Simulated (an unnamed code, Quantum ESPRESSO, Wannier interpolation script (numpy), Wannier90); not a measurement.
# Do two codes agree on the Hall response of Ni?, part 2 of 2

The same cell of Ni goes through two programs. Which numbers are robust?

unnamed code, and Quantum ESPRESSO with Wannier90; PBE, plane waves, spinors with spin–orbit coupling; Wannier interpolation.

So far. Step 4 (Interpolation on dense meshes): On the meshes from coarse to fine the spin Hall component z:xy at 300 K reads 1264, 1286 and 1270 (hbar/e) S/cm. The last step changes it by about 1 %, so at the Fermi energy the sum has settled for this model. Step 5 (The state with spin–orbit coupling, Quantum ESPRESSO): The run ends ferromagnetic, in the typed pattern.

**6. States on the Wannier mesh**

Level of this step: PBE plane-wave DFT on spinors with spin-orbit coupling, PseudoDojo norm-conserving fully relativistic potentials (Quantum ESPRESSO).

This interface needs every point of a uniform mesh, without symmetry, and many empty states for the outer window.

File nscf.in:

```
&control
  calculation = 'nscf', prefix = 'w', outdir = './tmp', pseudo_dir = './pseudo', verbosity = 'low'
/
&system
  ibrav = 0, nat = 1, ntyp = 1
  ecutwfc = 83
  occupations = 'smearing', smearing = 'fd', degauss = 0.003675
  nbnd = 46
  noncolin = .true., lspinorb = .true.
  starting_magnetization(1) = 0.067, angle1(1) = 0.0000, angle2(1) = 0.0000
  nosym = .true., noinv = .true.
/
&electrons
  conv_thr = 1e-09, mixing_beta = 0.4, mixing_mode = 'plain', electron_maxstep = 100, diago_full_acc = .true.
/
CELL_PARAMETERS angstrom
 0.00000000 1.76193500 1.76193500
 1.76193500 0.00000000 1.76193500
 1.76193500 1.76193500 0.00000000
ATOMIC_SPECIES
 Ni 1.0 Ni.upf
ATOMIC_POSITIONS crystal
 Ni 0.00000000 0.00000000 0.00000000
K_POINTS crystal
343
 0.0000000000 0.0000000000 0.0000000000 0.00291545
 0.0000000000 0.0000000000 0.1428571429 0.00291545
 0.0000000000 0.0000000000 0.2857142857 0.00291545
 ... (the rest of the uniform mesh)
```

On the command line:

```bash
$ OMP_NUM_THREADS=1 mpirun -n 16 pw.x -nk 8 -in nscf.in > nscf.out
```

What it wrote:

```text
[excerpt: banner, timings and solver notes left out]
[banner, memory and clock lines left out]
     bravais-lattice index     =            0
     lattice parameter (alat)  =       4.7087  a.u.
     unit-cell volume          =      73.8238 (a.u.)^3
     number of atoms/cell      =            1
     number of atomic types    =            1
     number of electrons       =        18.00
     number of Kohn-Sham states=           46
     kinetic-energy cutoff     =      83.0000  Ry
     charge density cutoff     =     332.0000  Ry
[...]
new r_m :   0.4125 (alat units)  1.9424 (a.u.) for type    1
     The potential is recalculated from file :
     ./tmp/w.save/charge-density
     Starting wfcs are   20 randomized atomic wfcs +   26 random wfcs
     Band Structure Calculation
     End of band structure calculation
     Number of k-points >= 100: set verbosity='high' to print the bands.
     the Fermi energy is    18.5343 ev
     (compare with:    18.5048 eV, computed in scf)
     XML data file, pseudopotentials, collected wavefunctions
```

**7. Overlaps, projections and spin matrices**

Overlaps between neighbouring points give spreads and the position operator; the spin matrices serve the spin current.

File pw2wan.in:

```
&inputpp
  outdir = './tmp', prefix = 'w', seedname = 'w'
  write_mmn = .true., write_amn = .true., write_spn = .true., spn_formatted = .true., write_uHu = .true.
/
```

On the command line:

```bash
$ OMP_NUM_THREADS=1 mpirun -n 16 pw2wannier90.x -in pw2wan.in > pw2wannier90.out
```

What it wrote:

```text
[excerpt: banner, timings and solver notes left out]
[banner, memory and clock lines left out]
     Reading nscf_save data
     ./tmp/w.save/
     IMPORTANT: XC functional enforced from input :
     Exchange-correlation= PBE
                           (   1   4   3   4   0   0   0)
     Any further DFT definition will be discarded
     Please, verify this is what you really want
     Reading collected, re-writing distributed wavefunctions
      Spin CASE ( non-collinear )
  Wannier mode is: standalone
  -----------------
  *** Reading nnkp
  -----------------
[...]
0.000000    0.000000    0.000000  0  1  1    1.000000
    0.000000    0.000000    0.000000  1  1  1    1.000000
[... cut ...]
  MMN calculated
  ------------------
  *** Compute  Spin
  ------------------
  Number of local k points =      343
     341     342     343
  SPIN calculated
  ----------------
  *** Compute Orb
  ----------------
  *** Compute  uHu
  Number of local k points =      343
     341     342     343
  uHu calculated
  *** SHC terms are not computed
  ----------------
  *** Write bands
  ----------------
  *** Plot info is not printed
  *** Parity info is not printed
  ------------
  *** Stop pp
  ------------
     Internal routines:
     Internal routines:
```

**8. Subspace and localisation**

Wannier90 first disentangles the subspace, then fixes the gauge.

File w.win:

```
num_wann = 18
num_bands = 38
exclude_bands = 1-8
dis_win_max = 59.91
dis_froz_max = 21.5
dis_num_iter = 200
dis_conv_tol = 1e-7
dis_mix_ratio = 0.8
num_iter = 200
conv_tol = 1e-6
conv_window = 4
num_print_cycles = 50
guiding_centres = true
spinors = true
spn_formatted = true
write_u_matrices = true
begin projections
f=0.000000,0.000000,0.000000:s;p;d
end projections
begin unit_cell_cart
ang
 0.00000000 1.76193500 1.76193500
 1.76193500 0.00000000 1.76193500
 1.76193500 1.76193500 0.00000000
end unit_cell_cart
begin atoms_frac
Ni 0.00000000 0.00000000 0.00000000
end atoms_frac
mp_grid = 7 7 7
begin kpoints
 0.0000000000 0.0000000000 0.0000000000
 0.0000000000 0.0000000000 0.1428571429
 0.0000000000 0.0000000000 0.2857142857
 ... (the rest of the uniform mesh)
end kpoints
```

On the command line:

```bash
$ OMP_NUM_THREADS=1 mpirun -n 16 wannier90.x w > wannier90.out
```

What it wrote:

```text
[excerpt: banners, tables of k-points and intermediate centres left out]
                                    SYSTEM
                                    ------
                              Lattice Vectors (Ang)
                    a_1     0.000000   1.761935   1.761935
                    a_2     1.761935   0.000000   1.761935
                    a_3     1.761935   1.761935   0.000000
                   Unit Cell Volume:      10.93955  (Ang^3)
                        Reciprocal-Space Vectors (Ang^-1)
                    b_1    -1.783035   1.783035   1.783035
[...]
 All done: wannier90 exiting
```

Numbers from this step:

```
gauge-invariant spread : 10.50 Å²
diagonal spread        : 3.52e-5 Å²
off-diagonal spread    : 6.646 Å²
total spread           : 17.15 Å²
```

Interpolated by postw90 (geninterp) along a path through the zone, the model misses the run's bands near the Fermi energy by 13 meV r.m.s. (98 meV at most).

**9. Berry-phase sums**

The same sums are made on Wannier90's model.

A script takes Wannier90's subspace and gauge as they are, with no iterations of its own, and reads the exact spin matrices. Pairs of states closer than 0.02 eV are damped in the spin and orbital sums (the key broadening serves the optics alone). Meshes are rounded to multiples of the Wannier mesh, and the results are averaged over the point group, which imposes its zeros and equalities. The key l_leaves_out drops the listed p shells from the orbital operator. Vectors are given as (σ_yz, σ_zx, σ_xy). The axis is that of the majority spin, which the programs print as a positive magnetization (up less down electrons); the magnetic moment of electrons points against their spin, so papers that count along it give the other sign.

File berry.in:

```
seed = w
model = wannier90
reduce_mesh = true
fermi_energy = 18.50481
temperature = 300
threads = 16
electrons = 10
moments = -0.000 -0.000 0.764
meshes = 49 49 49  105 105 105  154 154 154
outer_window = 9.16 59.91
frozen_window = 9.16 21.5
l_leaves_out = 2  # p shells of the metals
broadening = 0.2
plane = -0.0 -0.5 -0.5  0 1 0  0 0 1
plane_points = 61
node_window = 0.2
node_mesh = 14
```

On the command line:

```bash
$ python berry.py berry.in
```

What it wrote:

```text
Wannier interpolation of Berry-phase quantities

 bands 38, functions 18, k-points 343 (7 7 7), neighbours 8
 states in the outer window: 22 to 36; frozen: 10 to 12
 subspace: Omega_I = 10.5009 A^2 [...]; least singular value of the projections 2.44e-01; [...]; share on the trial orbitals 0.9724
 total spread 17.1471 A^2
   n      centre (A)                     spread (A^2)
   1    0.0000    0.0000    0.0000     1.3826
   2    0.0000    0.0000    0.0000     1.3942
   3    0.0000    0.0000    0.0000     1.7143
   4    0.0000    0.0000    0.0000     1.7295
   5    0.0000    0.0000    0.0000     1.7143
   6    0.0000    0.0000    0.0000     1.7295
[...]
sums are averaged over 16 operations of the point group (8 with time reversal)
 Fermi level of the model for 10 electrons at 300 K: 18.5208 eV (+16 meV from the typed one)
 model ready after 9 s

 anomalous Hall conductivity at the Fermi level (S/cm)
   mesh            T = 0: yz          zx          xy    |  T: yz          zx          xy       seconds   points summed
   49   49   49          0.0         0.0      2434.0  |         0.0         0.0      2174.6      10.9    117649
  105  105  105          0.0         0.0      2357.6  |         0.0         0.0      2257.5       8.9     98784
  154  154  154          0.0         0.0      2440.1  |         0.0         0.0      2137.7      25.3    286062
 mesh 49 49 49: spin Hall z:xy x:yz y:zx    1261.1    2246.2    2089.1; orbital    1512.3    1550.6    1528.9; Nernst   0.000   0.000   0.914
 mesh 105 105 105: spin Hall z:xy x:yz y:zx    1288.2    2227.2    2072.8; orbital    1524.2    1548.2    1517.6; Nernst   0.000   0.000   1.358
 mesh 154 154 154: spin Hall z:xy x:yz y:zx    1269.2    2227.6    2073.8; orbital    1526.9    1547.9    1511.4; Nernst   0.000   0.000   0.753
 largest part removed by the averaging on the shifted mesh 49 49 49 (noise of model and mesh): ahc 26, shc 29, ohc 21

 at the Fermi level, T = 300 K: states below 10.000, density of states 1.655 /eV a cell
 anomalous Nernst conductivity yz zx xy (A/(m K)):     0.000     0.000     0.753
 plasma energies xx yy zz (eV):    6.693    6.693    6.666
 spin moment of the model (muB):    0.000    0.000    0.671
 orbital moment about the atoms (muB):   0.0000   0.0000   0.0572
 spin Hall conductivity ((hbar/e) S/cm); rows current, columns field
   x         0.0        0.0        0.0
             0.0        0.0     2227.6
             0.0    -2073.8        0.0
   y         0.0        0.0    -2227.6
             0.0        0.0        0.0
          2073.8        0.0        0.0
   z         0.0     1269.2        0.0
         -1269.2        0.0        0.0
             0.0        0.0        0.0
 orbital (atom-centred) Hall conductivity ((hbar/e) S/cm); rows current, columns field
   x         0.0        0.0        0.0
             0.0        0.0     1547.9
             0.0    -1511.4        0.0
   y         0.0        0.0    -1547.9
             0.0        0.0        0.0
          1511.4        0.0        0.0
   z         0.0     1526.9        0.0
         -1526.9        0.0        0.0
             0.0        0.0        0.0
[...]
curvature map on 61 x 61 points: largest |Omega| x y z (A^2)      676.7      501.6      502.0

 touching points of neighbouring bands within 0.2 eV: 39 found (15 s; the search isn't exhaustive)
    k (fractional)              lower band  E-EF (eV)  Chern number
   0.1039   0.1039  -0.2638       11      -0.023 line or unresolved
  -0.1039  -0.1039   0.2638       11      -0.023 line or unresolved
   0.4686   0.4640  -0.0674        8       0.031 line or unresolved
   0.4646   0.4679  -0.0675        8       0.031 line or unresolved
  -0.3555  -0.3555   0.0000       11      -0.065       -1
  -0.3677  -0.3677  -0.2638       11      -0.023 line or unresolved
   0.3555   0.3555   0.0000       11      -0.065       +1
   0.3677   0.3677   0.2638       11      -0.023 line or unresolved
  -0.1039  -0.3677   0.0000       11      -0.023 line or unresolved
  -0.3677  -0.1039   0.0000       11      -0.023 line or unresolved
  -0.0096   0.3774   0.3871       10       0.080       -1
   0.3774  -0.0096   0.3871       10       0.080       -1
   0.1039   0.3677   0.0000       11      -0.023 line or unresolved
   0.3677   0.1039   0.0000       11      -0.023 line or unresolved
   0.3759   0.3759   0.0000       10      -0.028       -1
   0.4617  -0.4716  -0.0099        8       0.031 line or unresolved
  -0.4716   0.4617  -0.0099        8       0.031 line or unresolved
  -0.0617  -0.3522  -0.4139        9      -0.192 line or unresolved
  -0.3522  -0.0617  -0.4139        9      -0.192 line or unresolved
  -0.0486   0.4514  -0.5000        8       0.016       -1
   0.4514  -0.0486  -0.5000        8       0.016       -1
  -0.4514   0.0486  -0.5000        8       0.016       +1
   0.0486  -0.4514  -0.5000        8       0.016       +1
   0.4641  -0.4685  -0.0044        8       0.031 line or unresolved
  -0.4685   0.4641  -0.0044        8       0.031 line or unresolved
  -0.3759  -0.3759   0.0000       10      -0.028       +1
  -0.0345  -0.3981  -0.3873        9      -0.108       -1
  -0.3981  -0.0345  -0.3873        9      -0.108       -1
   0.3598  -0.0541   0.3057        9      -0.147 line or unresolved
  -0.0541   0.3598   0.3057        9      -0.147 line or unresolved
  -0.4574  -0.4800   0.0627        8       0.033 line or unresolved
  -0.3528   0.0107  -0.3873        9      -0.108       +1
   0.0107  -0.3528  -0.3873        9      -0.108       +1
   0.3528  -0.0107   0.3873        9      -0.108       -1
  -0.0107   0.3528   0.3873        9      -0.108       -1
   0.3981   0.0107   0.3635        9      -0.108       +1
   0.0107   0.3981   0.3635        9      -0.108       +1
  -0.0051  -0.3835  -0.3886        8      -0.068 line or unresolved
  -0.3835  -0.0051  -0.3886        8      -0.068 line or unresolved

 done after 73 s
```

Elapsed: 74 s, on 16 threads; peak memory 0.41 GiB; 13 min of CPU time.

The model follows the run's bands within 1.5 eV of the Fermi energy to 13 meV r.m.s. and 98 meV at worst, inside the 50 and 400 meV that were set as limits.

On the meshes from coarse to fine the Hall conductivity along the spin axis at 300 K reads 2175, 2258 and 2138 S/cm. The last step changes it by about 6 %.

On the meshes from coarse to fine the spin Hall component z:xy at 300 K reads 1261, 1288 and 1269 (hbar/e) S/cm. The last step changes it by about 1 %, so at the Fermi energy the sum has settled for this model.

**10. The two chains compared**

Potentials: norm-conserving in the unnamed code, norm-conserving in Quantum ESPRESSO (the same PseudoDojo files). Cutoffs 1070 and 1129.3 eV, self-consistent meshes 10×10×10 and 10×10×10, smearing 0.05 and 0.05 eV.

```
                                              quantity  unnamed  Quantum ESPRESSO
          Hall conductivity along the spin axis (S/cm)     2192              2138
                spin Hall conductivity ((hbar/e) S/cm)     1270              1269
miss along the path near the Fermi energy, r.m.s. (eV)  0.01249            0.0128
```

The runs together. The anomalous Hall conductivity by shift of the Fermi energy, zero at the neutral filling:

```
shift of the Fermi energy (eV)  unnamed (S/cm)  Quantum ESPRESSO (S/cm)
                         -1.50          -1360                    -1394
                         -1.35           -506                     -503
                         -1.20           -801                     -787
                         -1.05          -1488                    -1464
                         -0.95          -2052                    -2042
                         -0.80          -2738                    -2702
                         -0.65          -1592                    -1580
                         -0.50           -441                     -439
                         -0.35          -84.3                    -78.9
                         -0.20            465                      476
                         -0.05           2000                     1973
                          0.00           2192                     2138
                          0.05           1892                     1875
                          0.20           1270                     1262
                          0.35            651                      645
                          0.50            285                      283
                          0.65            191                      190
                          0.80            139                      139
                          0.95            107                      106
                          1.05           90.9                     90.7
                          1.20           73.2                       73
                          1.35           60.2                       60
                          1.50           50.3                     50.2
```

**11. A check by hand**

The volume an atom is 10.94 Å³, and its cube root, d = 2.22 Å, serves as a length scale. One conductance quantum over that length gives (e²/h)/d = 3.874×10⁻⁵ S / 2.22×10⁻⁸ cm = 1745 S/cm. The computed 2138 S/cm is 1.23 of that. For a sample with a resistivity of 50 μΩ cm (σ = 2×10⁴ S/cm, a value assumed for the example) the Hall angle would be 2138/20000 = 11 %.

**12. Outcome**

```
Hall conductivity along the spin axis, unnamed          : 2192 S/cm
Hall conductivity along the spin axis, Quantum ESPRESSO : 2138 S/cm
spin Hall conductivity, unnamed                         : 1270 (hbar/e) S/cm
spin Hall conductivity, Quantum ESPRESSO                : 1269 (hbar/e) S/cm
```

What this shows: The Hall conductivities, 2192 and 2138, differ by 2.5 % of the larger, which lies inside the last mesh step of the sums (120), so no difference between the programs is shown. The spin Hall conductivities, 1270 and 1269, differ by 0.079 % of the larger. A shift of the Fermi energy by ±0.1 eV moves the largest component of the unnamed-code model between 1411 and 2192 S/cm. Leaving out the off-diagonal position elements (the tight-binding limit) moves the Hall vector by 0.013 %. The Nernst value follows the slope of the Hall curve: the Mott formula on that slope gives 0.79 A/(m K) against 0.95 from the full integral. Over the scan the two curves (xy) lie furthest apart at a shift of -0.75 eV (-2693 against -2627), which is 2.4 % of the larger curve's peak. Both models are summed by one script on like meshes, so this tests the states and the Wannier functions, not the sum. The spin operators differ too: projected for the unnamed code, exact for Quantum ESPRESSO. postw90, at 0 K, on coarse meshes and at the typed Fermi energy, gives a Hall vector of (-32, -32, 1673) S/cm on 63×63×63 and a spin Hall component z:xy of 1242 on 63×63×63; sums at 0 K on such meshes scatter, so these are rough checks. The self-consistent runs give net moments of 0.72 and 0.72 μB a cell. In the results only the spin Hall component with the spin along the moments is given; where spin–orbit splittings are small, it also hangs on the damping of close pairs (0.02 eV here). Only the intrinsic part is computed; wherever there are carriers, scattering adds side-jump and skew parts of either sign. The typed magnetic state was kept.

Computed beside measured (counted along the magnetisation):

```
             run  computed (S/cm)  measured  ratio
         unnamed            -2192      -646   3.39
Quantum ESPRESSO            -2138      -646   3.31
```

**Verdict.** The last run gives 3.31 of the measured value, a clear miss. The cited paper computes -2203 S/cm itself, close to the value here, so the miss is not peculiar to this run. The direction of the moments in the measurement isn't matched here. Measured values hold side-jump and skew-scattering parts, disorder and temperature, and differ between samples; the intrinsic part is sensitive to where the functional puts states near the Fermi energy.

[Logs and program files are shortened in this print: banners, set-up blocks, solver, clock and traceback lines can be left out without a mark of their own.]

[Logs are printed without paths, hosts, clocks, repeated set-up lines and the standing remarks that a program may print on its own settings, such as how far it seeks lower states.]

[Hosts, paths, dates, database ids (printed as entryN), source tags and the programs' standing remarks are cut or masked in the printed files.]

[Where a cell is said to come from a database of computed structures, the database is the Materials Project.]

[Lattice constants of own cells that a recipe calls measured were typed without a cited source.]

[This study's Quantum ESPRESSO runs used version 7.5.]
